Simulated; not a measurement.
# BaSnF6 (R-3): F_i (4-fold void), q = 0, part 2 of 2

How does the lattice of BaSnF6 (R-3) respond to F_i (4-fold void) at charge 0, and which states lie at the filling edge? The model is a cell of 64 host atoms with 1 F put in.

Plane-wave PAW DFT, PBEsol; relaxation and single points of a defect supercell.

So far: Starting point; Relaxation, PBEsol.

## 3. Single point

Level of this step: plane-wave PAW DFT, PBEsol; single point of a neutral defect supercell on the structure relaxed with PBEsol.

The relaxed structure is kept and the sampling changed to a 2×2×2 shifted mesh. This run also reports how far each state near the gap is spread, and the spin density at the nuclei.

The sampling is now a 2×2×2 shifted mesh.

File q0_M1.point/input.yaml:

```yaml
crystal:
  checkpoint: "../q0_M1.relax.run"
  host: checkpoint
basis:
  ecutwfc: 420
  xc_grid: 2
hamiltonian:
  xc: pbesol
kpoints:
  mp_grid: { grid: [2, 2, 2], shift: [0.5, 0.5, 0.5] }
magnetization:
  spin_polarized: true
  initial_magnetization: 1
  spin_locking: { lock_magnetization: hard }
scf:
  occupations: { method: fermi_dirac, width: 0.01 }
  max_iter: 60
output:
  forces: true
  eigenvalues: true
  charged_corrections:
    epsilon: [2.44, 2.44, 2.55]
    static_epsilon: [10.54, 10.54, 10.08]
    defect_position: [0.369532, 0.310699, 0.035007]
  eigenstates: { localisation: true }
  populations: true
  efg: {}
checkpoint:
  read: "../q0_M1.relax.run"
  write: "../q0_M1.point.run"
  compress: false
  write_wavefunctions: false
  write_every: 100000
```

On the command line:

```
$ dft run input.yaml --threads 4 --pin off --max-ram 7536MiB --backend cpu --events-out ev --progress --plain --runs-dir out
```

Numbers of over 12 decimals in the logs are rounded to 6 here.

What it wrote:

```text
[...]
crystal.checkpoint: the structure is that of <dir>, a `relax` run, at its step 10: its result, under pbesol at a charge of 0 e; 65 atoms read, 0 with a starting moment; crystal.structure_sha256 for this input is
Sn, Ba: output.efg is read without spin–orbit coupling, which moves field gradients at and beside such atoms by some per cent and up to a factor of two; PAW files take it under magnetization.noncollinear and magnetization.spin_orbit
[...]
Crystal: 65 atoms, lattice volume = 935.830 Å³
Basis set: ecut = 420 eV, 18341 PW (Γ), exchange–correlation on 144×144×144 points (8 copies of the dense FFT grid, shifted against one another)
Bands: 333, of which v1, the nominal top of the filled ones, is band 268 counted from 1 (267 counted from 0)
Symmetry: 1 space group operations
[...]
k-points: 4 of 8 (time reversal used)
[...]
Stability of the state it starts from, as read at its close in the collinear treatment: not read negative (Ritz values of 1 − χ₀K, real part plus size of imaginary part, from 0.99 to 1.0, by its mixing steps under no symmetry); [...]
Starting moments: Σ|m| = 1 μB on 65 of 65 sites; this step starts from the density that it was given
[...]
iter 1 solved again at ethr=5.67e-8 eV; its pass at ethr=3.10e-3 eV (dr2=3.03e-4 eV) is discarded
[...]
SCF iter   5: F=-133780.331945 eV  HF=-133780.331945 eV  |F-HF|=8.73e-11  |Δ(HF+E_count)|=   3.32e-9  Δρ=4.71e-7 (↑4.71e-7 ↓4.51e-7)  dr2=4.89e-9  dr2_m=2.03e-10  M=1.000 μB ∫|m|=1.105 μB  ethr=1.28e-11  ⟨swp⟩=3.0  Hψ=6686  notcnv=0
SCF 1 converged in 5 iterations: F = -133780.331945 eV  dr2 = 4.89e-9
[...]
SCF converged after 5 iterations
Magnetization: 1.0000 μB (268.0000 up, 267.0000 down)
Absolute magnetization: 1.1069 μB (∫|ρ↑−ρ↓|, with the PAW one-centre terms)
[...]
Per-site moments (μB) at R_I (Å): [(0.000150346, 1.115377), (-0.00176439, 0.811488), (0.00455645, 0.819515), [... 62 left out ...]
Free energy (F): -133780.331945 eV
[...]
Internal energy: -133780.331945 eV  (E = F + TS)
E sigma→0 (E₀):  -133780.331945 eV
Fermi energy:    3.953412 (↑ 6.242128, ↓ 3.951407) eV
[...]
--- Forces (eV/Å), atoms counted from 1 ---
  atom   1  Ba     0.00009657     0.00127046    -0.00142663
  atom   2  Sn    -0.00118663    -0.01476964    -0.00418134
  [... 1 atom left out ...]
  atom   4  F      0.00425578     0.00616313     0.00256208
  [... 2 atoms left out ...]
  atom   7  F     -0.00791431    -0.00116848    -0.00962458
  atom   8  F      0.00028349     0.00136223    -0.00265223
  [... 1 atom left out ...]
  atom  10  Sn    -0.00161133     0.00724253     0.00183244
  [... 2 atoms left out ...]
  atom  13  F      0.00139508    -0.00716785     0.00415297
  atom  14  F      0.00147025    -0.00283282     0.00351522
  [... 25 atoms left out ...]
  atom  40  F     -0.00256746     0.00128668    -0.00171708
  [... 8 atoms left out ...]
  atom  49  Ba     0.00074477     0.00460350     0.00213335
  [... 15 atoms left out ...]
  atom  65  F      0.00649993     0.01814974     0.00378836
  max |Σ_I F_I| component: 2.75e-5 eV/Å
--- PAW observables at the nuclei: V_zz in 10²¹ V/m², potentials from the cell's mean, atoms counted from 1 ---
  [... 2 lines on atoms farther from the defect left out ...]
  atom   2  Sn V_zz =    +6.319792   η = 0.8457   by run symmetry: allowed
            electrostatic potential = -8169.189737 V   contact ρ = 1234428.305053 e/Å³   contact ρ_s (e/Å³): all electrons -0.509300, valence -0.500079
  [... 2 lines on atoms farther from the defect left out ...]
  atom   4  F  V_zz =    +9.389972   η = 0.3664   by run symmetry: allowed
[...]
atom   7  F  V_zz =   +18.418306   η = 0.4154   by run symmetry: allowed
[...]
atom   8  F  V_zz =   +11.868008   η = 0.3309   by run symmetry: allowed
[...]
atom  10  Sn V_zz =    -4.539795   η = 0.6553   by run symmetry: allowed
[...]
atom  13  F  V_zz =   +10.932970   η = 0.2780   by run symmetry: allowed
[...]
atom  14  F  V_zz =   +12.136459   η = 0.2548   by run symmetry: allowed
[...]
atom  40  F  V_zz =   +11.376866   η = 0.3737   by run symmetry: allowed
[...]
atom  49  Ba V_zz =    +7.122205   η = 0.7512   by run symmetry: allowed
[...]
atom  65  F  V_zz =   +18.651873   η = 0.7659   by run symmetry: allowed
[...]
--- Band table (eV; the first three rows and the last of 8) ---
[...]
[... further k-points left out ...]
--- Löwdin populations: 65 sites ---
  site symbol       q [e]    m [muB]
     0     Ba      8.1778     0.0001
     1     Sn     12.0534    -0.0114
  [... 1 atom left out ...]
     3      F      7.5581     0.0466
  [... 2 atoms left out ...]
     6      F      7.3305     0.4281
     7      F      7.5589    -0.0016
  [... 1 atom left out ...]
     9     Sn     12.0547    -0.0006
  [... 2 atoms left out ...]
    12      F      7.5596     0.0156
    13      F      7.5624     0.0030
  [... 25 atoms left out ...]
    39      F      7.5576     0.0058
  [... 8 atoms left out ...]
    48     Ba      8.1794    -0.0007
  [... 15 atoms left out ...]
    64      F      7.3141     0.4418
  spilling = 0.005392 (of n_electrons = 535.000000)
```

Elapsed: 4.6 min, on 4 threads of Arm Neoverse V1, shared host; peak memory 5.8 GiB; 17 min of CPU time.

Under PBEsol at a 2×2×2 shifted mesh the largest force component on this structure is 0.02 eV/Å.

From eigenstates.tsv, first k-point; energies on the run's zero. The participation number counts the atoms that a state is spread over, of 65; bands count from 0.

| spin | band | energy (eV) | occupation | participation | largest share on | share |
| --- | --- | --- | --- | --- | --- | --- |
| down | 261 | 3.264 | 1.00 | 19.9 | F22 | 0.13 |
| down | 262 | 3.304 | 1.00 | 24.1 | F24 | 0.11 |
| down | 263 | 3.337 | 1.00 | 18.9 | F14 | 0.14 |
| down | 264 | 3.413 | 1.00 | 17.5 | F40 | 0.14 |
| down | 265 | 3.443 | 1.00 | 9.0 | F6 | 0.25 |
| down | 266 | 3.469 | 1.00 | 22.0 | F4 | 0.08 |
| down | 267 | 4.434 | 0.00 | 2.9 | F65 | 0.42 |
| down | 268 | 9.169 | 0.00 | 48.6 | Sn2 | 0.05 |
| down | 269 | 9.528 | 0.00 | 18.5 | Sn2 | 0.15 |
| down | 270 | 9.590 | 0.00 | 25.8 | Sn42 | 0.10 |
| down | 271 | 9.614 | 0.00 | 22.0 | Sn26 | 0.14 |
| up | 262 | 3.253 | 1.00 | 19.7 | F3 | 0.11 |
| up | 263 | 3.299 | 1.00 | 23.2 | F19 | 0.11 |
| up | 264 | 3.327 | 1.00 | 25.6 | F30 | 0.09 |
| up | 265 | 3.368 | 1.00 | 18.3 | F40 | 0.13 |
| up | 266 | 3.399 | 1.00 | 20.6 | F6 | 0.13 |
| up | 267 | 3.465 | 1.00 | 12.3 | F4 | 0.17 |
| up | 268 | 9.160 | 0.00 | 47.4 | Sn2 | 0.06 |
| up | 269 | 9.502 | 0.00 | 16.4 | Sn2 | 0.18 |
| up | 270 | 9.587 | 0.00 | 25.6 | Sn42 | 0.10 |
| up | 271 | 9.612 | 0.00 | 22.4 | Sn26 | 0.14 |
| up | 272 | 9.681 | 0.00 | 21.9 | Sn58 | 0.15 |

Under PBEsol at the first k-point of a 2×2×2 shifted mesh, the highest filled state is spin down, spread over 22 of 65 atoms, and the lowest empty one, 0.96 eV above it, is spin down, spread over 3 of 65 atoms.

Löwdin populations of the atoms near the centre, and their excess over far atoms of the same element, which can also hold differences between inequivalent host sites (the log counts sites from 0):

```csv
atom,distance from the centre (Å),electrons,excess
F65,0.85,7.314,-0.253
F13,1.87,7.560,-0.008
F14,2.18,7.562,-0.005
F4,2.32,7.558,-0.009
Ba49,2.37,8.179,0.000
F40,2.37,7.558,-0.010
Sn2,2.70,12.053,-0.004
F7,2.76,7.331,-0.237
```

The largest moments in the atoms' spheres: F65 0.42, F7 0.41, F4 0.05, F6 0.04, F13 0.02, F19 0.02 μB.

Isotropic hyperfine couplings from the contact spin densities (Fermi contact term with core polarisation, no dipolar part), the largest:

```csv
atom,isotope,distance from the centre (Å),contact spin density (e/Å³),A (MHz)
F7,19F,2.76,0.284,177.0
F65,19F,0.85,0.219,136.8
Sn2,119Sn,2.70,-0.509,126.5
F4,19F,2.32,0.0154,9.6
F13,19F,1.87,0.0129,8.0
Sn18,119Sn,4.91,-0.0318,7.9
Sn10,119Sn,2.90,-0.0318,7.9
F5,19F,3.45,-0.0125,-7.8
F8,19F,3.06,-0.00973,-6.1
F6,19F,4.38,0.00808,5.0
```

From the caveats of place-levels on the PBEsol run of this state at a 2×2×2 shifted mesh, each cut to its opening words:

- charge 0 (1 μB): its displacements don't fall off away from the defect: farther atoms stand 0.048 Å off the host's places
- charge 0 (1 μB): flagged: stability check not made

## 4. Results

| Quantity | Value |
| --- | --- |
| charge | 0 |
| total moment | 1.00 μB, locked in the input |
| energy gained in the first finished relaxation of this state as set up | 2.29 eV, from the start as set up |
| largest displacement from the places given at the start | 0.88 Å |
| neighbours of F65 | F 1.95, Sn 2.10, F 2.38, F 2.44, F 2.60, Ba 2.62 Å |
| highest filled state at the first k-point | spin down, spread over 22 of 65 atoms |
| lowest empty state at the first k-point | 0.96 eV above it, spin down, spread over 3 of 65 atoms |
| largest moment in an atom's sphere | 0.42 μB on F65; 1 other comes within a tenth of that |
| largest contact hyperfine coupling | 177 MHz (19F, F7) |

In words: At charge 0 the cell relaxes by 2.29 eV from its start (a figure that depends in part on that start) in its first finished relaxation; after the last one (PBEsol) atoms stand up to 0.88 Å from the places given at the start; at the first k-point the highest filled state is spread over 22 of 65 atoms and the lowest empty one lies 0.96 eV above it. place-levels (PBEsol) holds charge 0 at 1 μB, and puts (+1/0) at 0.03 eV and (0/−1) at 1.23 eV above the valence top, with a gap of 5.25 eV. The energy fell by 2.289 eV from the randomly displaced start; against the sites as typed, F7 ends farthest off, by 0.88 Å, once the mean shift is taken out. F65 ends 0.85 Å from where it was put, so the defect's name tells the start alone. Keep in mind: PBEsol makes the gap too small and tends to spread out bound carriers; spin–orbit coupling, which can matter with heavy atoms, is left out.

[Logs are printed without paths, hosts, clocks, repeated set-up lines and the standing remarks that a program may print on its own settings, such as how far it seeks lower states.]

[Hosts, paths, dates, database ids (printed as entryN), source tags and the programs' standing remarks are cut or masked in the printed files.]

[A defect's name tells the site on which it was built; relaxed atoms can leave that site.]

[For some hosts the program warned that the k-mesh of the response run may be too coarse for force constants and the static dielectric constant; such warnings are not shown here.]
